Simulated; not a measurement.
# Tc of Be (P6_3/mmc) from its phonons, part 2 of 2

Each step names its level of theory.

So far, log mean phonon energy ħω_log (meV): step 2 (resistivity: PseudoDojo files, PBE PseudoDojo norm-conserving) 58.8; step 3 (electron–phonon run: finite displacements, PBE) 58.8.

## (4) Resistivity: r2SCAN at its own relaxed cell

The functional sets the lattice constant, the bands and the force constants.

This step: DFT r2SCAN, scalar-relativistic, plane waves, PAW; PAW set soft_1.

Input file input.yaml:

```yaml
crystal:
  lattice:
    - [2.2571983724, 0.0, 0.0]
    - [-1.1285991862, 1.9547911318, 0.0]
    - [0.0, 0.0, 3.5777233053]
  atoms:
    - { symbol: Be, position: [0.3333333333, 0.6666666667, 0.25] }
    - { symbol: Be, position: [0.6666666667, 0.3333333333, 0.75] }
kpoints:
  mp_grid: { grid: [18, 18, 9] }
hamiltonian:
  xc: r2scan
  pseudopotentials: { kind: paw, paw: { folder: soft_1 } }
scf:
  occupations: { method: methfessel_paxton, width: 0.2 }
output:
  eigenvalues: true
phonons:
  method: dfpt
  qmesh: [6, 6, 3]
  temperatures: { t_max: 1000, t_step: 50 }
  qpath:
    path:
      - [[0.0, 0.0, 0.0], [0.5, 0.0, 0.0], [0.33333333, 0.33333333, 0.0], [0.0, 0.0, 0.0], [0.0, 0.0, 0.5], [0.5, 0.0, 0.5], [0.33333333, 0.33333333, 0.5], [0.0, 0.0, 0.5]]
      - [[0.5, 0.0, 0.5], [0.5, 0.0, 0.0]]
    npoints: 6
  electrical_resistivity:
    mesh: [24, 24, 12]
    temperatures: [20.0, 50.0, 80.0, 100.0, 150.0, 200.0, 273.0, 300.0, 400.0, 500.0, 600.0, 800.0]
  superconductivity: { mesh: [24, 24, 12], eliashberg_equations: false }
```

Command:

```bash
$ dft run input.yaml --threads 16 --pin off --max-ram 92160MiB --backend cuda --events-out ev --progress --plain --runs-dir out --max-vram 78GiB
```

Numbers of over 12 decimals in the logs are rounded to 6 here.

The log of the run:

```text
[...]
Crystal: 2 atoms, lattice volume = 15.786 Å³
Basis set: ecut = 500 eV, 391 PW (Γ), exchange–correlation on 90×90×150 points (125 copies of the dense FFT grid, shifted against one another)
Bands: 6, of which v1, the nominal top of the filled ones, is band 2 counted from 1 (1 counted from 0)
Symmetry: 24 space group operations
k-points: 775 of 2916 (irreducible under 2 space group operations, time reversal used)
[...]
SCF iter   2: F=—  HF=-186.662107 eV  |F-HF|=—  |Δ(HF+E_count)|=   4.94e-2  S|Δr|=    0.00e0  Δρ=6.64e-3  dr2=4.70e-3  dr2_τ=3.79e-4  ethr=5.45e-4  ⟨swp⟩=2.7  Hψ=8917  notcnv=0
[...]
SCF iter   8: F=-186.672366 eV  HF=-186.672366 eV  |F-HF|=0.00e0  |Δ(HF+E_count)|=  6.17e-12  S|Δr|=    0.00e0  Δρ=1.62e-8  dr2=2.34e-14  dr2_τ=1.00e-15  ethr=1.00e-12  ⟨swp⟩=4.2  Hψ=12111  notcnv=0
SCF 1 converged in 8 iterations: F = -186.672366 eV  dr2 = 2.34e-14
[...]
DFPT response loops at Γ: preconditioner auto → Kerker (q_TF=auto, 2.170 Å⁻¹) (partly filled bands, converged f_vac=0.000); β = 1.00, the filter's whole step (`scf.mixing.beta` (0.50) is not read by the response loops under this deck's `scf.mixing.preconditioner`; to damp them name `kerker` or `kerker_dos`, under which they read `scf.mixing.beta`, and type it under 1.00, their step now; both keys bind the ground state too); Broyden in place of MSR1
[...]
NSCF: frozen V_eff on 1638 k-points
[...]
SCF 2 converged in 8 iterations: F = -186.672366 eV  dr2 = 1.98e-14
[...]
SCF converged after 8 iterations
[...]
vibrations of 108 cells: unjudged by the run; compare a larger repeat
[...]
--- Superconductivity: potentials and phonons of a 6×6×3 supercell ---
[...]
mesh         λ    ħω_log (meV)  μ* declared at (meV)
       24×24×12    0.1889          60.136               64.560
        12×12×6    0.1509          61.453               65.619
          6×6×3    0.2489          61.137               64.822
  λ by the species' shares of the modes' patterns: Be 0.1889
[...]
0.08      0.002         0.002             -             -             -             -              -
      0.10      0.000         0.000             -             -             -             -              -
      0.12      0.000         0.000             -             -             -             -              -
      0.13      0.000         0.000             -             -             -             -              -
      0.14      0.000         0.000             -             -             -             -              -
      0.16      0.000         0.000             -             -             -             -              -
      0.20          -             -             -             -             -             -              -
[...]
vibrations of 108 cells: unjudged by the run; compare a larger repeat
[...]
```

Run time: 9.4 min. Hardware: 1 × NVIDIA GB200 with 16 threads of Arm Neoverse V2, shared host; peak memory 3.6 GiB.

This step gave:

| Quantity | Value |
| --- | --- |
| volume per atom | 7.893 Å³/atom |
| zero point energy | 0.1923 eV/cell |
| highest frequency, solved or plainly interpolated | 708.0 cm⁻¹ |
| Debye temperature (second moment) | 984 K |
| resistivity at 300 K | 4.137 μΩ cm, mean of the axes |
| coupling constant λ | 0.1889 |
| density of states at the Fermi level | 0.0638 states/eV a spin and cell |
| log mean phonon energy ħω_log | 60.14 meV |
| transport coupling constant λ_tr | 0.1985, 0.1985, 0.1691 (xx, yy, zz) |
| Drude plasma energy | 6.616, 6.616, 4.131 eV (xx, yy, zz) |
| resistivity times mean free path | 14.8, 14.8, 35.44 × 10⁻¹⁶ Ω m² (xx, yy, zz) |
| second-moment phonon energy ħω₂ | 64.56 meV |
| coupling λ by branch | 0.0427, 0.0228, 0.0399, 0.0226, 0.0299, 0.0311 (branches by rank of frequency) |

An empty cell: under 1 mK by a formula, or no transition down to the floor of the Eliashberg search. Transition temperatures:

| μ* | McMillan Tc (K) | Allen–Dynes Tc (K) |
| --- | --- | --- |
| 0.08 | 0.00235 | 0.00236 |
| 0.1 | - | - |
| 0.12 | - | - |
| 0.13 | - | - |
| 0.14 | - | - |
| 0.16 | - | - |
| 0.2 | - | - |

The Eliashberg function α²F has structure finer than the step of the table below, so its rows give means over 2.5 meV, whole bins alone (the curve runs from 0.343 to 87.5 meV). Peaks (meV: height): α²F 54.53: 0.287, 66.19: 0.179, 74.42: 0.244, 76.48: 0.176, 79.22: 0.272, 81.28: 0.274; α²F tr 54.53: 0.339, 66.19: 0.181, 74.42: 0.252, 79.22: 0.309.

Eliashberg function α²F against phonon energy; means over each step:

| phonon energy (meV) | α²F | α²F tr |
| --- | --- | --- |
| 2.5 | 0 | 0 |
| 5.0 | 3.1e-5 | 0 |
| 7.5 | 2.0e-4 | 1.0e-4 |
| 10.0 | 7.3e-4 | 4.1e-4 |
| 12.5 | 0.00135 | 8.9e-4 |
| 15.0 | 0.00214 | 0.00152 |
| 17.5 | 0.00281 | 0.00220 |
| 20.0 | 0.00362 | 0.00311 |
| 22.5 | 0.00473 | 0.00434 |
| 25.0 | 0.00609 | 0.00589 |
| 27.5 | 0.00773 | 0.00771 |
| 30.0 | 0.00958 | 0.00953 |
| 32.5 | 0.0114 | 0.0113 |
| 35.0 | 0.0130 | 0.0126 |
| 37.5 | 0.0145 | 0.0137 |
| 40.0 | 0.0168 | 0.0152 |
| 42.5 | 0.0205 | 0.0177 |
| 45.0 | 0.0236 | 0.0203 |
| 47.5 | 0.0314 | 0.0291 |
| 50.0 | 0.0470 | 0.0480 |
| 52.5 | 0.103 | 0.121 |
| 55.0 | 0.225 | 0.254 |
| 57.5 | 0.158 | 0.150 |
| 60.0 | 0.132 | 0.120 |
| 62.5 | 0.129 | 0.112 |
| 65.0 | 0.154 | 0.143 |
| 67.5 | 0.140 | 0.145 |
| 70.0 | 0.104 | 0.104 |
| 72.5 | 0.139 | 0.143 |
| 75.0 | 0.178 | 0.186 |
| 77.5 | 0.161 | 0.160 |
| 80.0 | 0.247 | 0.262 |
| 82.5 | 0.214 | 0.200 |
| 85.0 | 0.0699 | 0.0781 |

## (5) Summary of results

```yaml
meshes: q 6×6×3, k 18×18×9, scattering 24×24×12
coupling_constant_lambda: 0.189
log_mean_phonon_energy_omega_log: 60.1 meV
```

What this shows: In the last run (r2SCAN, q 6×6×3, k 18×18×9, scattering 24×24×12), with λ = 0.19 and ħω_log = 60.1 meV, Tc at μ* = 0.13 is under 1 mK by the formulas. Measured: transition temperature: 0.026 K (bulk, normal pressure; review of measurements; quoted in “Assembling the puzzle of superconducting elements: A Review”, 2005, arxiv:cond-mat/0410302). At μ* = 0.13 the calculation finds no transition over 1 mK. In that run Allen and Dynes's formula gives no transition above 0.05 K at μ* = 0.10 or more. By the run's own test λ is not converged in the fine mesh: it moves by 20 % between the two finest. The run's transport test calls it not converged in the mesh; ρ(300 K) moves by 83 % in the component that moves most. Over the runs, λ takes the values 0.187, 0.189 and 0.189, in the order shown. μ* is a typed number, phonons are harmonic, and spin fluctuations are left out; with λ this near or under μ*(1 + 0.62 λ), the formulas give Tc only to its order of magnitude, or none.

[Logs are printed without paths, hosts, clocks, repeated set-up lines and the standing remarks that a program may print on its own settings, such as how far it seeks lower states.]

[Hosts, paths, dates, database ids (printed as entryN), source tags and the programs' standing remarks are cut or masked in the printed files.]
